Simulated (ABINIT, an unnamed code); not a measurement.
**PbBrCl (P4/nmm): G0W0 with ABINIT, start to end**

Wanted: ground state, empty states, screening and self-energy for PbBrCl (P4/nmm).

Program: ABINIT 10.8.3. Level of theory: LDA and many-body steps on it, plane waves. Results are calculated unless marked as measured.

Report form: the programs' logs are mostly left out.

**1. The structure**

The structure is tetragonal, space group P4/nmm (No. 129). The conventional cell has a = 4.703 Å, b = 4.703 Å, c = 7.902 Å, α = 90.00°, β = 90.00°, γ = 90.00°. Nearest to Pb lie 4 Cl at 2.99 Å and 5 Br at 3.18 to 3.48 Å. Br has 5 Pb at 3.18 to 3.48 Å nearest. Nearest to Cl lie 4 Pb at 2.99 Å. Farther neighbours and most contacts between anions are not listed.

The cell and positions are those that the Materials Project relaxed with its own functionals (PBE, PBE+U or r2SCAN), kept fixed. Spin-orbit coupling is left out unless a step names it.

**2. Ground state**

This step: ABINIT 10.8.3; DFT, LDA, plane waves, norm-conserving pseudopotentials.

The ground-state density comes first.

File run.abi:

```
acell 3*1.0 Angstrom
rprim 
  4.703055000000 0.000000000000 0.000000000000
  0.000000000000 4.703055000000 0.000000000000
  0.000000000000 0.000000000000 7.902407000000
ntypat 3
znucl 82 35 17
natom 6
typat 1 1 2 2 3 3
xred 
  0.500000000000 0.000000000000 0.766938000000
  0.000000000000 0.500000000000 0.233062000000
  0.000000000000 0.500000000000 0.635174000000
  0.500000000000 0.000000000000 0.364826000000
  0.000000000000 0.000000000000 0.000000000000
  0.500000000000 0.500000000000 0.000000000000
pp_dirpath "pseudos"
pseudos "Pb.upf, Br.upf, Cl.upf"
ecut 34
ngkpt 4 4 4
nshiftk 1
shiftk 0 0 0
kptopt 1
chksymbreak 0
nband 53
occopt 1
tolvrs 1e-10
nstep 60
prtwf 0
optforces 0
optstress 0
indata_prefix "in"
outdata_prefix "out"
tmpdata_prefix "tmp"
```

The run is started by

```
OMP_NUM_THREADS=1 mpirun -n 4 abinit run.abi > log
```

Wall time 4.1 min (4 MPI ranks of Intel Xeon Platinum 8259CL at 2.50GHz (Skylake/Cascade Lake), shared host); peak memory 0.61 GiB.

This step gave:

```
total energy               : -19927.5472 eV
gap                        : 2.947 eV
k of the valence top       : 0, 0, 0.5
k of the conduction bottom : 0.25, 0.25, 0.5
least direct gap           : 3.085 eV
```

The gap is indirect, with the least direct gap 0.14 eV higher.

**3. Bands along the symmetry lines**

Levels along a band path, at the cheap level, show where the edges lie and whether the meshes to come will hold them.

File run.abi:

```
acell 3*1.0 Angstrom
rprim 
  4.703055000000 0.000000000000 0.000000000000
  0.000000000000 4.703055000000 0.000000000000
  0.000000000000 0.000000000000 7.902407000000
ntypat 3
znucl 82 35 17
natom 6
typat 1 1 2 2 3 3
xred 
  0.500000000000 0.000000000000 0.766938000000
  0.000000000000 0.500000000000 0.233062000000
  0.000000000000 0.500000000000 0.635174000000
  0.500000000000 0.000000000000 0.364826000000
  0.000000000000 0.000000000000 0.000000000000
  0.500000000000 0.500000000000 0.000000000000
pp_dirpath "pseudos"
pseudos "Pb.upf, Br.upf, Cl.upf"
ecut 34
iscf -2
irdden 1
kptopt 0
nkpt 75
kpt 
  0.00000000 0.00000000 0.00000000
  0.00000000 0.06250000 0.00000000
  0.00000000 0.12500000 0.00000000
  0.00000000 0.18750000 0.00000000
  0.00000000 0.25000000 0.00000000
  0.00000000 0.31250000 0.00000000
  0.00000000 0.37500000 0.00000000
  0.00000000 0.43750000 0.00000000
  0.00000000 0.50000000 0.00000000
  0.06250000 0.50000000 0.00000000
  0.12500000 0.50000000 0.00000000
  0.18750000 0.50000000 0.00000000
  0.25000000 0.50000000 0.00000000
  0.31250000 0.50000000 0.00000000
  0.37500000 0.50000000 0.00000000
  0.43750000 0.50000000 0.00000000
  0.50000000 0.50000000 0.00000000
  0.43750000 0.43750000 0.00000000
  0.37500000 0.37500000 0.00000000
  0.31250000 0.31250000 0.00000000
  0.25000000 0.25000000 0.00000000
  0.18750000 0.18750000 0.00000000
  0.12500000 0.12500000 0.00000000
  0.06250000 0.06250000 0.00000000
  0.00000000 0.00000000 0.00000000
  0.00000000 0.00000000 0.06250000
  0.00000000 0.00000000 0.12500000
  0.00000000 0.00000000 0.18750000
  0.00000000 0.00000000 0.25000000
  0.00000000 0.00000000 0.31250000
  0.00000000 0.00000000 0.37500000
  0.00000000 0.00000000 0.43750000
  0.00000000 0.00000000 0.50000000
  0.00000000 0.06250000 0.50000000
  0.00000000 0.12500000 0.50000000
  0.00000000 0.18750000 0.50000000
  0.00000000 0.25000000 0.50000000
  0.00000000 0.31250000 0.50000000
  0.00000000 0.37500000 0.50000000
  0.00000000 0.43750000 0.50000000
  0.00000000 0.50000000 0.50000000
  0.06250000 0.50000000 0.50000000
  0.12500000 0.50000000 0.50000000
  0.18750000 0.50000000 0.50000000
  0.25000000 0.50000000 0.50000000
  0.31250000 0.50000000 0.50000000
  0.37500000 0.50000000 0.50000000
  0.43750000 0.50000000 0.50000000
  0.50000000 0.50000000 0.50000000
  0.43750000 0.43750000 0.50000000
  0.37500000 0.37500000 0.50000000
  0.31250000 0.31250000 0.50000000
  0.25000000 0.25000000 0.50000000
  0.18750000 0.18750000 0.50000000
  0.12500000 0.12500000 0.50000000
  0.06250000 0.06250000 0.50000000
  0.00000000 0.00000000 0.50000000
  0.00000000 0.50000000 0.00000000
  0.00000000 0.50000000 0.06250000
  0.00000000 0.50000000 0.12500000
  0.00000000 0.50000000 0.18750000
  0.00000000 0.50000000 0.25000000
  0.00000000 0.50000000 0.31250000
  0.00000000 0.50000000 0.37500000
  0.00000000 0.50000000 0.43750000
  0.00000000 0.50000000 0.50000000
  0.50000000 0.50000000 0.00000000
  0.50000000 0.50000000 0.06250000
  0.50000000 0.50000000 0.12500000
  0.50000000 0.50000000 0.18750000
  0.50000000 0.50000000 0.25000000
  0.50000000 0.50000000 0.31250000
  0.50000000 0.50000000 0.37500000
  0.50000000 0.50000000 0.43750000
  0.50000000 0.50000000 0.50000000
istwfk *1
nband 53
nbdbuf 2
tolwfr 1e-08
nstep 40
prtwf 0
prtvol 0
indata_prefix "in"
outdata_prefix "out"
tmpdata_prefix "tmp"
```

Elapsed: 7.1 min, on 4 MPI ranks; peak memory 1.1 GiB; 28 min of CPU time.

This step gave:

- gap: 2.894 eV
- k of the valence top: 0, 0, 0.5
- k of the conduction bottom: 0.3125, 0.3125, 0.5
- least direct gap: 3.085 eV

The gap is 2.894 eV, −0.053 eV from the run before at this level.

The electronic bands at the labelled points (eV, zero at the top of the highest filled band):

```tsv
point	band 43	band 44	band 45	band 46	band 47	band 48	band 49	band 50
Γ	-0.74	-0.53	-0.53	-0.52	3.83	3.92	3.92	4.06
halfway	-0.56	-0.48	-0.23	-0.16	3.23	3.64	4.27	4.61
X	-0.51	-0.51	-0.22	-0.22	3.53	3.53	3.73	3.73
halfway	-0.31	-0.31	-0.17	-0.17	4.04	4.04	4.31	4.31
M	-0.19	-0.19	-0.11	-0.11	4.21	4.21	4.50	4.50
halfway	-0.48	-0.47	-0.26	-0.12	3.13	4.05	4.58	4.61
Γ	-0.74	-0.53	-0.53	-0.52	3.83	3.92	3.92	4.06
halfway	-0.53	-0.39	-0.39	-0.35	3.47	3.70	4.09	4.09
Z	-0.28	-0.28	-0.24	0.00	3.14	3.32	4.37	4.37
halfway	-0.41	-0.32	-0.32	-0.08	3.62	3.99	4.16	4.16
R	-0.54	-0.54	-0.13	-0.13	3.27	3.27	3.89	3.89
halfway	-0.50	-0.50	-0.35	-0.35	3.35	3.35	4.82	4.82
A	-0.92	-0.92	-0.25	-0.25	3.86	3.86	5.21	5.21
halfway	-0.48	-0.47	-0.31	-0.14	2.95	4.11	4.26	4.50
Z	-0.28	-0.28	-0.24	0.00	3.14	3.32	4.37	4.37
jump to X	-0.51	-0.51	-0.22	-0.22	3.53	3.53	3.73	3.73
halfway	-0.49	-0.49	-0.21	-0.21	3.40	3.40	3.81	3.81
R	-0.54	-0.54	-0.13	-0.13	3.27	3.27	3.89	3.89
jump to M	-0.19	-0.19	-0.11	-0.11	4.21	4.21	4.50	4.50
halfway	-0.45	-0.45	-0.25	-0.25	4.00	4.00	4.86	4.86
A	-0.92	-0.92	-0.25	-0.25	3.86	3.86	5.21	5.21
```

**4. Empty states on the mesh, 2×2×1 mesh, 362 bands**

The sums over transitions need many empty states on a uniform mesh; this step solves for them.

File run.abi:

```
acell 3*1.0 Angstrom
rprim 
  4.703055000000 0.000000000000 0.000000000000
  0.000000000000 4.703055000000 0.000000000000
  0.000000000000 0.000000000000 7.902407000000
ntypat 3
znucl 82 35 17
natom 6
typat 1 1 2 2 3 3
xred 
  0.500000000000 0.000000000000 0.766938000000
  0.000000000000 0.500000000000 0.233062000000
  0.000000000000 0.500000000000 0.635174000000
  0.500000000000 0.000000000000 0.364826000000
  0.000000000000 0.000000000000 0.000000000000
  0.500000000000 0.500000000000 0.000000000000
pp_dirpath "pseudos"
pseudos "Pb.upf, Br.upf, Cl.upf"
ecut 34
ngkpt 2 2 1
nshiftk 1
shiftk 0 0 0
kptopt 1
chksymbreak 0
iscf -2
irdden 1
istwfk *1
nband 362
nbdbuf 32
tolwfr 1e-09
nstep 60
prtvol 0
indata_prefix "in"
outdata_prefix "out"
tmpdata_prefix "tmp"
```

Elapsed: 8.7 min, on 4 MPI ranks; peak memory 0.59 GiB.

Numbers from this step:

```
gap                                                           : 3.637 eV
k of the valence top                                          : 0.5, 0.5, 0
k of the conduction bottom                                    : 0.5, 0, 0
least direct gap                                              : 3.748 eV
k points computed                                             : 3
lowest point of the top converged band, above the valence top : 72.9450 eV
```

On this mesh the gap is 3.637 eV. The earlier step found 2.947 eV, so this mesh misses an edge.

**5. Screening, 2×2×1 mesh, 330 bands, screening to 176.9 eV**

The RPA dielectric matrix is built and inverted for each q.

This step: RPA screening on LDA, plane waves, norm-conserving pseudopotentials.

run.abi, as its differences from that of step 4:

```diff
@@ -24,10 +24,11 @@
 chksymbreak 0
-iscf -2
-irdden 1
 istwfk *1
-nband 362
-nbdbuf 32
-tolwfr 1e-09
-nstep 60
-prtvol 0
+occopt 1
+irdwfk 1
+optdriver 3
+nband 330
+ecuteps 6.5
+inclvkb 2
+awtr 1
+symchi 1
 indata_prefix "in"
```

Wall time 6 min (4 MPI ranks); peak memory 2.6 GiB; 24 min of CPU time.

This step gave:

| Property | Result |
| --- | --- |
| ε∞ with local fields, on this mesh, along the program's q direction | 5.915 |
| the same without local fields | 6.833 |
| plasma frequency | 26.94 eV |
| plane waves in the screening matrix | 937 |

Local fields lower ε∞ by 13 %. On a Γ-centred mesh this coarse the value itself is usually too large, while a short band sum pulls it down.

**6. Self-energy, 2×2×1 mesh, 330 bands, screening to 176.9 eV**

The self-energy is evaluated for the states that the input lists, and the levels follow from it, in one-shot runs by the linearised quasiparticle equation.

This step: G0W0 on LDA, plane waves, norm-conserving pseudopotentials.

run.abi, as its differences from that of step 5:

```diff
@@ -27,8 +27,19 @@
 irdwfk 1
-optdriver 3
+optdriver 4
 nband 330
+gwcalctyp 0
+ecutsigx 34
+symsigma 1
+nkptgw 3
+kptgw 
+  0.5000000000 0.5000000000 0.0000000000
+  0.5000000000 0.0000000000 0.0000000000
+  0.0000000000 0.0000000000 0.0000000000
+bdgw 
+  45 48
+  45 48
+  44 49
 ecuteps 6.5
-inclvkb 2
-awtr 1
-symchi 1
+irdscr 1
+ppmodel 1
 indata_prefix "in"
```

Wall time 3.7 min (4 MPI ranks); peak memory 2.6 GiB; 15 min of CPU time.

This step gave:

* G0W0 gap on the points computed: 5.442 eV
* starting gap on the mesh: 3.637 eV
* k of the valence top: 0.5, 0.5, 0
* k of the conduction bottom: 0.5, 0, 0
* Z at the valence top: 0.788
* Z at the conduction bottom: 0.814
* least direct G0W0 gap on the computed points: 5.448 eV

The gap on the mesh goes from 3.64 eV to 5.44 eV, a correction of +1.80 eV. The start differs from the 2.95 eV found before because the two sample other k points.

Limits: finite bands, cutoff and mesh; no spin-orbit coupling; coarse k mesh. v1 is the top filled band, c1 the lowest empty one. Levels before and after the correction, in eV, zero at the valence-band top of each column:

```tsv
	conduction bottom	valence top
Kohn-Sham	3.64	0.00
G0W0	5.44	0.00
```

```tsv
	level	energy (eV)
Kohn-Sham	(0.5 0.5 0) v2-v1	0.000
Kohn-Sham	(0.5 0.5 0) c1-c2	4.315
Kohn-Sham	(0.5 0 0) v2-v1	-0.110
Kohn-Sham	(0.5 0 0) c1-c2	3.637
G0W0	(0.5 0.5 0) v2-v1	0.000
G0W0	(0.5 0.5 0) c1-c2	6.144
G0W0	(0.5 0 0) v2-v1	-0.006
G0W0	(0.5 0 0) c1-c2	5.442
```

**7. Where the time went**

Times are wall times on 4 MPI ranks of Intel Xeon Platinum 8259CL at 2.50GHz (Skylake/Cascade Lake), shared host, good to a factor of about two.

```tsv
step	time	share	memory (GiB)
ground state	4.1 min	14 %	0.61
bands along the symmetry lines	7.1 min	24 %	1.1
empty states on the mesh	8.7 min	29 %	0.59
screening	6 min	20 %	2.6
self-energy	3.7 min	13 %	2.6
```

**8. What came out**

| Item | Value |
| --- | --- |
| LDA gap | 2.89 eV, indirect |
| G0W0 gap on the mesh | 5.44 eV |
| G0W0 gap over the zone (rigid shift) | 4.70 eV |
| GW settings | 2×2×1 mesh, 330 bands, screening to 176.9 eV, Godby-Needs plasmon pole |
| known limits | not at the basis limit; no spin-orbit coupling; coarse k mesh |

G0W0 moves the gap on the mesh from 3.64 eV to 5.44 eV (+1.80 eV), with Z of 0.79 and 0.81 at the edges. The mesh misses the band edges by 0.74 eV in all; a rigid shift gives 4.70 eV for the zone. Local fields lower the RPA ε∞ on this mesh from 6.83 to 5.91; a Γ-centred mesh this coarse tends to raise both, most where the direct gap is narrow, while a short band sum lowers them. Bands and cutoff are finite, so the gap is not at the basis limit. The miss can reach some tenths of an eV and take either sign; the mesh is an error of its own. A denser mesh or path gives a starting gap of 2.89 eV: the GW mesh misses a band edge, so its gaps are not the fundamental one. The 2×2×1 mesh is coarse for this cell, which bears on the long-range parts of exchange and screening. Where an edge is built on 6p states of lead, bismuth or thallium, scalar-relativistic gaps usually stand too wide, by a few tenths to over one eV. The many-body steps are scalar-relativistic: spin-orbit coupling is not in them.

[Paths, hosts, dates, memory and timing lines, banners, echoed tables and standing remarks are left out of the program output.]

[Logs are printed without paths, hosts, clocks, repeated set-up lines and the standing remarks that a program may print on its own settings, such as how far it seeks lower states.]

[Runs of the session that timed out or met a known fault of the program may be left out.]

[Hosts, paths, dates, database ids (printed as entryN), source tags and the programs' standing remarks are cut or masked in the printed files.]

[G0W0 gaps are taken among the corrected bands and points alone; a level outside them can change the order at an edge.]

[Where the unnamed code stands beside ABINIT at settings called matched, ABINIT's density can come from a denser mesh and the files from another edition; pairs whose starting gaps differed by over 0.03 eV were left out, so agreement reads better than it is.]
